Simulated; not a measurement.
# Moving the knobs of a GW run on CsPbCl3 (Pm-3m)

A base run on CsPbCl3 (Pm-3m), then changed inputs.

Main program and level: unnamed code; G0W0 on PBE, plane waves, PAW; PAW set soft_1.

### 1. The structure

Symmetry: Pm-3m, No. 221, cubic system. Conventional cell: a = 5.605 Å, b = 5.605 Å, c = 5.605 Å, α = 90.00°, β = 90.00°, γ = 90.00°. Nearest to Cs lie 12 Cl at 3.96 Å. Pb has 6 Cl at 2.80 Å nearest. Nearest to Cl lie 2 Pb at 2.80 Å and 4 Cs at 3.96 Å. Farther neighbours and most contacts between anions are not listed.

The cell and positions come from the Crystallography Open Database and are kept as given unless a step says otherwise. Spin-orbit coupling is left out unless a step names it.

### 2. The base run: 2×2×2 mesh, 399 empty bands, screening to 100 eV, PAW set soft_1 files

Now the one-shot GW correction: screening in the RPA, then the self-energy of the levels asked for. This step takes PAW set soft_1 files.

The input, input.yaml:

```yaml
crystal:
  lattice:
    - [5.605, 0.0, 0.0]
    - [0.0, 5.605, 0.0]
    - [0.0, 0.0, 5.605]
  atoms:
    - { symbol: Cs, position: [0.0, 0.0, 0.0] }
    - { symbol: Pb, position: [0.5, 0.5, 0.5] }
    - { symbol: Cl, position: [0.5, 0.5, 0.0] }
    - { symbol: Cl, position: [0.0, 0.5, 0.5] }
    - { symbol: Cl, position: [0.5, 0.0, 0.5] }
kpoints:
  mp_grid: { grid: [2, 2, 2] }
hamiltonian:
  xc: pbe
  pseudopotentials: { kind: paw, paw: { folder: soft_1 } }
scf:
  occupations: { method: fixed }
gw:
  n_empty_bands: 399
  ecut_chi: 100
  qp_bands: [v2, c2]
  qp_kpoints: band_edges
  screening: { model: contour_deformation }
```

The run is started by

```bash
$ dft run input.yaml --threads 2 --pin off --max-ram 92160MiB --backend cuda --events-out ev --progress --plain --runs-dir out --devices 1 --max-vram 13GiB
```

Numbers of over 12 decimals in the logs are rounded to 6 here.

What it wrote:

```text
GPUs: using 1 of 1 available (devices: 1).
Engine: dft, x86_64-unknown-linux-gnu
Pseudopotentials: kind: paw
Pseudopotential: Cs, paw, valence charge 9, recommended cutoff 420 eV (normal), soft_1/Cs.paw
Pseudopotential: Pb, paw, valence charge 14, recommended cutoff 420 eV (normal), soft_1/Pb.paw
Pseudopotential: Cl, paw, valence charge 7, recommended cutoff 420 eV (normal), soft_1/Cl.paw
Functional definition: PBE
  parameter kappa = 0.804
  parameter beta = 0.066725
  exchange = pbe_x(kappa = kappa, mu = beta*pi^2/3)
  correlation = pbe_c(beta = beta)
device memory: the entry about to start is reckoned to put 1.2 GiB on a device that reports 52.5 GiB free (of which the cap on the GPU budget leaves the run 13.0 GiB)
GPU FFT provider: cuFFT
GPU libraries: cuBLAS 13.8.2, cuFFT 12.4.0, cuSOLVER 12.3.4
Crystal: 5 atoms, lattice volume = 176.087 Å³
Basis set: ecut = 420 eV, 3407 PW (Γ)
Bands: 27, of which v1, the nominal top of the filled ones, is band 22 counted from 1 (21 counted from 0)
Symmetry: 48 space group operations
Space group: Pm-3m (ITA 221), of the structure as read, at distance tolerance 5.6e-5 Å
k-points: 4 of 8
Non-local potential: Cs, projectors of the file, l = 0: 3, l = 1: 2, l = 2: 2, l = 3: 2
Non-local potential: Pb, projectors of the file, l = 0: 2, l = 1: 2, l = 2: 2, l = 3: 1
Non-local potential: Cl, projectors of the file, l = 0: 2, l = 1: 2, l = 2: 1
PAW form: soft (Blöchl's): semilocal exchange-correlation on the pseudo side does not see the compensation charge
PAW one-centre angular grid: Cs, 194 points (default); XC on 64 Gauss nodes
PAW one-centre angular grid: Pb, 590 points (default); XC on 64 Gauss nodes
PAW one-centre angular grid: Cl, 110 points (default); XC on 64 Gauss nodes
Initial density: superposition of atomic densities (chi_scale 0.1, normalization cell, long waves kept (reshape's long-wave potential 0.01 eV rms))
Initial wavefunctions: pseudopotential atomic-orbital guess
GPU buffer pool allocated for 64000 grid points (all kernels)
GPU transforms: local potential and band sums: pruned to the plane-wave sphere, on 40×40×40
Functional: x = pbe(κ = 0.804, μ = 0.219515), c = pbe(β = 0.066725)
SCF iter   1: F=—  HF=-20826.248610 eV  |F-HF|=—  |Δ(HF+E_count)|=         —  Δρ=2.26e-2  dr2=2.02e0  ethr=3.10e-3  ⟨swp⟩=5.2  Hψ=449  notcnv=0  defer=8
preconditioner: auto → Resta (q_TF=auto, 2.165 Å⁻¹)  ε∞=3.0  [insulator: Δε(μ)=1.631 eV  Ē_g=12.668 eV  n_scr=26 (ndim 8)  ℏωp=18.1 eV  f_vac=0.014  ε∞_Penn≈3.0]
SCF iter   2: F=—  HF=-20825.594927 eV  |F-HF|=—  |Δ(HF+E_count)|=   6.54e-1  Δρ=1.17e-2  dr2=7.30e-1  ethr=3.10e-3  ⟨swp⟩=2.5  Hψ=157  notcnv=0  defer=9
[...]
NSCF: frozen V_eff on 4 k-points
G₀W₀ screening: q 1/4
[... further progress lines ...]
SCF converged after 7 iterations
Free energy (F): -20825.266767 eV
Harris-Foulkes:  -20825.266767 eV  (|F-HF|=1.55e-8)
Internal energy: -20825.266767 eV  (E = F + TS)
E sigma→0 (E₀):  -20825.266767 eV
Fermi energy:    4.169580 eV
--- Per-component energies (eV) ---
  E_band       = -231.490292
  E_kinetic    = 896.738192
  E_local      = -2608.070242  (includes V_loc(G=0)·N_el)
  E_nonlocal   = 421.551811
  E_hartree    = 982.485111
  E_xc         = -711.642093
  E_vxc        = -629.445856  (∫ρ·V_xc dr)
  E_paw        = -17426.130554  (= ΣΔE_a)
  E_vpaw       = -277.243850  (= ΣTr[D̂ρ^β])
  E_aug_tail   = 0.000312  (compensation charges beyond the density's cutoff)
  E_ewald      = -2380.199303
  E_smearing   = -0.000000  (= −TS)
  E_closure    = -0.000000  (closes the sum)
  Σ components = -20825.266767   (vs F -20825.266767, Δ=0.00e0)
--- Band table (eV) ---
  k-point 0: bands = [... 18 lower, 1.5694, 1.6792, 1.6792, 1.6792, 7.5147, 8.4523, 8.4523, 9.3519, ... 1 higher]
  k-point 1: bands = [... 18 lower, 1.4693, 1.5672, 1.5672, 2.4999, 7.1430, 8.8549, 9.3674, 9.4821, ... 1 higher]
  k-point 2: bands = [... 18 lower, 1.3814, 1.4571, 1.9908, 3.3606, 6.6376, 6.6376, 9.0707, 9.5520, ... 1 higher]
  k-point 3: bands = [... 18 lower, 2.0011, 2.0011, 2.0011, 4.1696, 6.0521, 6.0521, 6.0521, 9.2666, ... 1 higher]
--- G₀W₀: contour deformation, 6 samples at zero and on the imaginary axis and 1 off it, 8 q-points, 399 empty bands' worth ---
  eigenvalues of the whole cell's RPA ε∞ on this k-mesh (on a slab, of 1 + 4πα/V) = 7.6090, 7.6090, 7.6090; static W/v taken at q = 0 is 0.131423
  bands read: the sum over 421 bands ends inside a degenerate multiplet in 2 slots, whose members it reads at an even weight; the widest, k=0: bands 421 to 422 (counted from 1) at 1/2 each
  gw.qp_kpoints: band_edges: 4 of 4 stored k-points solved, in 1 pass; an edge of the gap read off the rows below is read off those points alone
    ik  band        ε_KS         Σx   Σc(E_QP)       V_xc       Z   E_QP_lin       E_QP  E_QP is
     0    21      1.6792   -20.6648     3.4111   -16.2346  0.7223     0.6178     0.6601  root
     0    22      1.6792   -20.6648     3.4111   -16.2346  0.7223     0.6178     0.6601  root
     0    23      7.5147    -3.7055    -3.5869    -7.4143  0.7995     7.6369     7.6365  root
     0    24      8.4523    -3.4629    -3.5510    -7.2812  0.7990     8.7215     8.7196  root
     1    21      1.5672   -20.3550     3.4493   -15.8549  0.7214     0.4707     0.5164  root
     1    22      2.4999   -21.2134     2.5674   -17.8263  0.7376     1.6569     1.6802  root
     1    23      7.1430    -9.1831    -3.8289   -13.5985  0.7664     7.7401     7.7295  root
     1    24      8.8549    -4.4355    -3.6820    -8.4362  0.7921     9.1764     9.1736  root
[...]
3    21      2.0011   -20.9257     3.3907   -16.5090  0.7245     0.9334     0.9751  root
     3    22      4.1696   -21.0698     1.7370   -18.6974  0.7528     3.5223     3.5342  root
     3    23      6.0521    -7.5639    -3.6737   -11.6775  0.7787     6.4974     6.4920  root
     3    24      6.0521    -7.5639    -3.6737   -11.6775  0.7787     6.4974     6.4920  root
```

The job ended after 6.3 s (1 × NVIDIA H100 80GB HBM3 (shared by 6 runs) with 2 threads of AMD EPYC 7R13 (Zen 3), shared host; peak memory 1.3 GiB; 5.7 s of CPU time).

Numbers from this step:

```yaml
bands_summed: 421
rpa_eps_infinity_on_this_mesh_eigenvalues: 7.609, 7.609, 7.609
plane_waves_in_the_screening_matrix: 389
q_points_in_the_mesh: 8
g0w0_gap_on_the_mesh: 2.958 eV
k_of_the_valence_top: -0.5, -0.5, -0.5
k_of_the_conduction_bottom: -0.5, -0.5, -0.5
starting_gap_on_the_mesh: 1.883 eV
z_at_the_valence_top: 0.7528
z_at_the_conduction_bottom: 0.7787
least_direct_g0w0_gap_on_the_computed_points: 2.958 eV
```

The gap on the mesh goes from 1.88 eV to 2.96 eV, a correction of +1.08 eV. Between the two edge states, bare exchange in place of the xc potential would open the gap by 6.49 eV, and correlation takes back 5.41 eV.

### 3. Variant: potentials

Other atomic data (norm-conserving) test the pseudisation: the cutoff goes from 420 to 850 eV, with the same valence electrons.

This step: G0W0 on PBE, plane waves, norm-conserving pseudopotentials.

input.yaml: that of step 2 with these lines changed.

```diff
@@ -15,3 +15,3 @@
   xc: pbe
-  pseudopotentials: { kind: paw, paw: { folder: soft_1 } }
+  pseudopotentials: { kind: nc }
 scf:
```

What it wrote:

```text
GPUs: using 1 of 1 available (devices: 1).
[...]
GPU FFT provider: cuFFT
GPU libraries: cuBLAS 13.8.2, cuFFT 12.4.0, cuSOLVER 12.3.4
Crystal: 5 atoms, lattice volume = 176.087 Å³
Basis set: ecut = 850 eV, 9843 PW (Γ)
Bands: 27, of which v1, the nominal top of the filled ones, is band 22 counted from 1 (21 counted from 0)
Symmetry: 48 space group operations
[...]
k-points: 4 of 8
[...]
GPU buffer pool allocated for 157464 grid points (all kernels)
[...]
SCF iter   1: F=—  HF=-3884.251317 eV  |F-HF|=—  |Δ(HF+E_count)|=         —  Δρ=2.28e-2  dr2=2.22e0  ethr=3.10e-3  ⟨swp⟩=5.0  Hψ=478  notcnv=0  defer=8
[...]
SCF iter   7: F=-3883.134976 eV  HF=-3883.134976 eV  |F-HF|=3.22e-8  |Δ(HF+E_count)|=   2.92e-6  Δρ=3.28e-6  dr2=1.29e-8  ethr=2.27e-10  ⟨swp⟩=13.5  Hψ=636  notcnv=0
SCF 1 converged in 7 iterations: F = -3883.134976 eV  dr2 = 1.29e-8
[...]
0    21      1.7350   -20.6662     3.4176   -16.2372  0.7220     0.6819     0.7236  root
     0    22      1.7350   -20.6662     3.4176   -16.2372  0.7220     0.6819     0.7236  root
     0    23      7.5717    -3.7007    -3.5878    -7.4083  0.7993     7.6919     7.6915  root
     0    24      8.5132    -3.3650    -3.5501    -7.1830  0.7987     8.7830     8.7811  root
     1    21      1.6232   -20.3559     3.4561   -15.8563  0.7211     0.5344     0.5796  root
     1    22      2.5525   -21.2120     2.5763   -17.8280  0.7373     1.7222     1.7448  root
     1    23      7.1828    -9.1997    -3.8201   -13.6234  0.7663     7.7978     7.7864  root
     1    24      8.9122    -4.3946    -3.6810    -8.3931  0.7918     9.2325     9.2297  root
[...]
3    21      2.0573   -20.9288     3.3976   -16.5127  0.7242     0.9977     1.0388  root
     3    22      4.2195   -21.0484     1.7454   -18.6899  0.7526     3.5956     3.6066  root
     3    23      6.0957    -7.5716    -3.6670   -11.6922  0.7785     6.5552     6.5494  root
     3    24      6.0957    -7.5716    -3.6670   -11.6922  0.7785     6.5552     6.5494  root
[key lines of the parts left out:]
SCF converged after 7 iterations
Free energy (F): -3883.134976 eV
Fermi energy:    4.219545 eV
```

The job ended after 9.6 s (1 × NVIDIA H100 80GB HBM3 (shared by 6 runs) with 2 threads; peak memory 1.6 GiB; 14 s of CPU time).

The G0W0 gap on the mesh is 2.943 eV.

Against the base:

```
setting            base          variant
  files  PAW set soft_1  norm-conserving
```

```
                                    quantity  variant   base
                    starting gap on the mesh    1.876  1.883
                        G0W0 gap on the mesh    2.943  2.958
least direct G0W0 gap on the computed points    2.943  2.958
                        Z at the valence top    0.753  0.753
                  Z at the conduction bottom    0.778  0.779
```

### 4. Variant: potentials

This step: G0W0 on PBE, plane waves, PAW.

input.yaml: that of step 3 with these lines changed.

```diff
@@ -15,3 +15,3 @@
   xc: pbe
-  pseudopotentials: { kind: nc }
+  pseudopotentials: { kind: paw, source: dft }
 scf:
```

What it wrote:

```text
GPUs: using 1 of 1 available (devices: 1).
[...]
GPU FFT provider: cuFFT
GPU libraries: cuBLAS 13.8.2, cuFFT 12.4.0, cuSOLVER 12.3.4
Crystal: 5 atoms, lattice volume = 176.087 Å³
Basis set: ecut = 660 eV, 6763 PW (Γ)
Bands: 32, of which v1, the nominal top of the filled ones, is band 26 counted from 1 (25 counted from 0)
Symmetry: 48 space group operations
[...]
k-points: 4 of 8
[...]
GPU buffer pool allocated for 110592 grid points (all kernels)
[...]
SCF iter   1: F=—  HF=-24235.544929 eV  |F-HF|=—  |Δ(HF+E_count)|=         —  Δρ=3.75e-2  dr2=3.11e0  ethr=3.10e-3  ⟨swp⟩=10.5  Hψ=667  notcnv=0  defer=14
[...]
SCF iter   8: F=-24234.155416 eV  HF=-24234.155416 eV  |F-HF|=2.04e-9  |Δ(HF+E_count)|=   5.35e-7  Δρ=2.33e-6  dr2=1.16e-8  ethr=1.92e-10  ⟨swp⟩=27.8  Hψ=1144  notcnv=0
SCF 1 converged in 8 iterations: F = -24234.155416 eV  dr2 = 1.16e-8
[...]
0    25      2.0426   -20.6643     3.4179   -16.2334  0.7223     0.9880     1.0297  root
     0    26      2.0426   -20.6643     3.4179   -16.2334  0.7223     0.9880     1.0297  root
     0    27      7.8795    -3.6957    -3.5873    -7.4062  0.7994     8.0031     8.0027  root
     0    28      8.8157    -3.4519    -3.5509    -7.2708  0.7989     9.0856     9.0837  root
     1    25      1.9306   -20.3549     3.4560   -15.8541  0.7214     0.8408     0.8859  root
     1    26      2.8654   -21.1956     2.5858   -17.8125  0.7376     2.0462     2.0682  root
     1    27      7.5097    -9.1768    -3.8454   -13.5933  0.7663     8.0908     8.0808  root
     1    28      9.2193    -4.4265    -3.6827    -8.4274  0.7920     9.5403     9.5375  root
[...]
3    25      2.3649   -20.9251     3.3979   -16.5080  0.7246     1.3046     1.3457  root
     3    26      4.5387   -21.0353     1.7567   -18.6720  0.7526     3.9215     3.9322  root
     3    27      6.4180    -7.5593    -3.6897   -11.6741  0.7785     6.8482     6.8432  root
     3    28      6.4180    -7.5593    -3.6897   -11.6741  0.7785     6.8482     6.8432  root
[key lines of the parts left out:]
SCF converged after 8 iterations
Free energy (F): -24234.155416 eV
Fermi energy:    4.538683 eV
```

It took 8.9 s on 1 × NVIDIA H100 80GB HBM3 (shared by 6 runs) with 2 threads; peak memory 1.5 GiB.

The G0W0 gap on the mesh is 2.911 eV.

Against the base:

```
setting            base   variant
  files  PAW set soft_1  hard PAW
```

```
                                    quantity  variant   base
                    starting gap on the mesh    1.879  1.883
                        G0W0 gap on the mesh    2.911  2.958
least direct G0W0 gap on the computed points    2.911  2.958
                        Z at the valence top    0.753  0.753
                  Z at the conduction bottom    0.778  0.779
```

### 5. Variant: frequency model

A plasmon pole stands in for the full frequency dependence of the screening; this run shows what that costs in accuracy.

This step: G0W0 on PBE, plane waves, PAW; PAW set soft_1.

input.yaml: that of step 4 with these lines changed.

```diff
@@ -15,3 +15,3 @@
   xc: pbe
-  pseudopotentials: { kind: paw, source: dft }
+  pseudopotentials: { kind: paw, paw: { folder: soft_1 } }
 scf:
@@ -23,2 +23,2 @@
   qp_kpoints: band_edges
-  screening: { model: contour_deformation }
+  screening: { model: godby_needs }
```

What it wrote:

```text
GPUs: using 1 of 1 available (devices: 1).
[...]
GPU FFT provider: cuFFT
GPU libraries: cuBLAS 13.8.2, cuFFT 12.4.0, cuSOLVER 12.3.4
Crystal: 5 atoms, lattice volume = 176.087 Å³
Basis set: ecut = 420 eV, 3407 PW (Γ)
Bands: 27, of which v1, the nominal top of the filled ones, is band 22 counted from 1 (21 counted from 0)
Symmetry: 48 space group operations
[...]
k-points: 4 of 8
[...]
GPU buffer pool allocated for 64000 grid points (all kernels)
[...]
SCF iter   1: F=—  HF=-20826.248610 eV  |F-HF|=—  |Δ(HF+E_count)|=         —  Δρ=2.26e-2  dr2=2.02e0  ethr=3.10e-3  ⟨swp⟩=5.2  Hψ=449  notcnv=0  defer=8
[...]
SCF iter   7: F=-20825.266767 eV  HF=-20825.266767 eV  |F-HF|=1.55e-8  |Δ(HF+E_count)|=   2.97e-6  Δρ=9.04e-6  dr2=9.88e-8  ethr=2.27e-10  ⟨swp⟩=11.8  Hψ=676  notcnv=0
SCF 1 converged in 7 iterations: F = -20825.266767 eV  dr2 = 9.88e-8
[...]
0    21      1.6792   -20.6648     3.3753   -16.2346  0.7629     0.6127     0.6243  root
     0    22      1.6792   -20.6648     3.3753   -16.2346  0.7629     0.6127     0.6243  root
     0    23      7.5147    -3.7055    -3.5733    -7.4143  0.8324     7.6503     7.6501  root
     0    24      8.4523    -3.4629    -3.5308    -7.2812  0.8330     8.7404     8.7398  root
     1    21      1.5672   -20.3550     3.4064   -15.8549  0.7630     0.4602     0.4735  root
     1    22      2.4999   -21.2134     2.5740   -17.8263  0.7721     1.6807     1.6868  root
     1    23      7.1430    -9.1831    -3.7577   -13.5985  0.8009     7.8045     7.8007  root
     1    24      8.8549    -4.4355    -3.6537    -8.4362  0.8270     9.2033     9.2019  root
[...]
3    21      2.0011   -20.9257     3.3678   -16.5090  0.7627     0.9407     0.9522  root
     3    22      4.1696   -21.0698     1.7789   -18.6974  0.7828     3.5732     3.5760  root
     3    23      6.0521    -7.5639    -3.6256   -11.6775  0.8105     6.5420     6.5401  root
     3    24      6.0521    -7.5639    -3.6256   -11.6775  0.8105     6.5420     6.5401  root
[key lines of the parts left out:]
SCF converged after 7 iterations
Free energy (F): -20825.266767 eV
Fermi energy:    4.169580 eV
```

Elapsed: 9.1 s, on 1 × NVIDIA H100 80GB HBM3 (shared by 6 runs) with 2 threads; peak memory 1.3 GiB.

The G0W0 gap on the mesh is 2.964 eV.

Against the base:

```
        setting                 base       variant
frequency model  contour deformation  plasmon pole
```

```
                                    quantity  variant   base
                    starting gap on the mesh    1.883  1.883
                        G0W0 gap on the mesh    2.964  2.958
least direct G0W0 gap on the computed points    2.964  2.958
                        Z at the valence top    0.783  0.753
                  Z at the conduction bottom    0.811  0.779
```

### 6. Outcome

- base: 2.96 eV, 6.3 s
- potentials: 2.94 eV, 9.6 s
- potentials: 2.91 eV, 8.9 s
- frequency model: 2.96 eV, 9.1 s

What this shows: Potentials: the gap moves by −0.01 eV (the plane-wave cutoff goes from 420 to 850 eV). Potentials: the gap moves by −0.05 eV (the plane-wave cutoff goes from 420 to 660 eV). Frequency model: the gap moves by +0.01 eV. All runs here use a coarse mesh and modest cutoffs; they test settings and are not final values. The 2×2×2 mesh is coarse for this cell (its supercell is 11 Å along the shortest edge). The RPA ε∞ on it, from the PBE start, is 7.61; such meshes misread the long-range screening, most where the gap is narrow. Where an edge is built on 6p states of lead, bismuth or thallium, scalar-relativistic gaps usually stand too wide, by a few tenths to over one eV. This is the ideal cubic cell; many perovskites, halides above all, are cubic only on average, and local tilts or off-centring can widen the gap. The many-body steps are scalar-relativistic: spin-orbit coupling is not in them.

[Paths, hosts, dates, memory and timing lines, banners, echoed tables and standing remarks are left out of the program output.]

[Logs are printed without paths, hosts, clocks, repeated set-up lines and the standing remarks that a program may print on its own settings, such as how far it seeks lower states.]

[Runs of the session that timed out or met a known fault of the program may be left out.]

[Cells called generated may have been cut or substituted from an entry of the Crystallography Open Database or the Materials Project.]

[Hosts, paths, dates, database ids (printed as entryN), source tags and the programs' standing remarks are cut or masked in the printed files.]
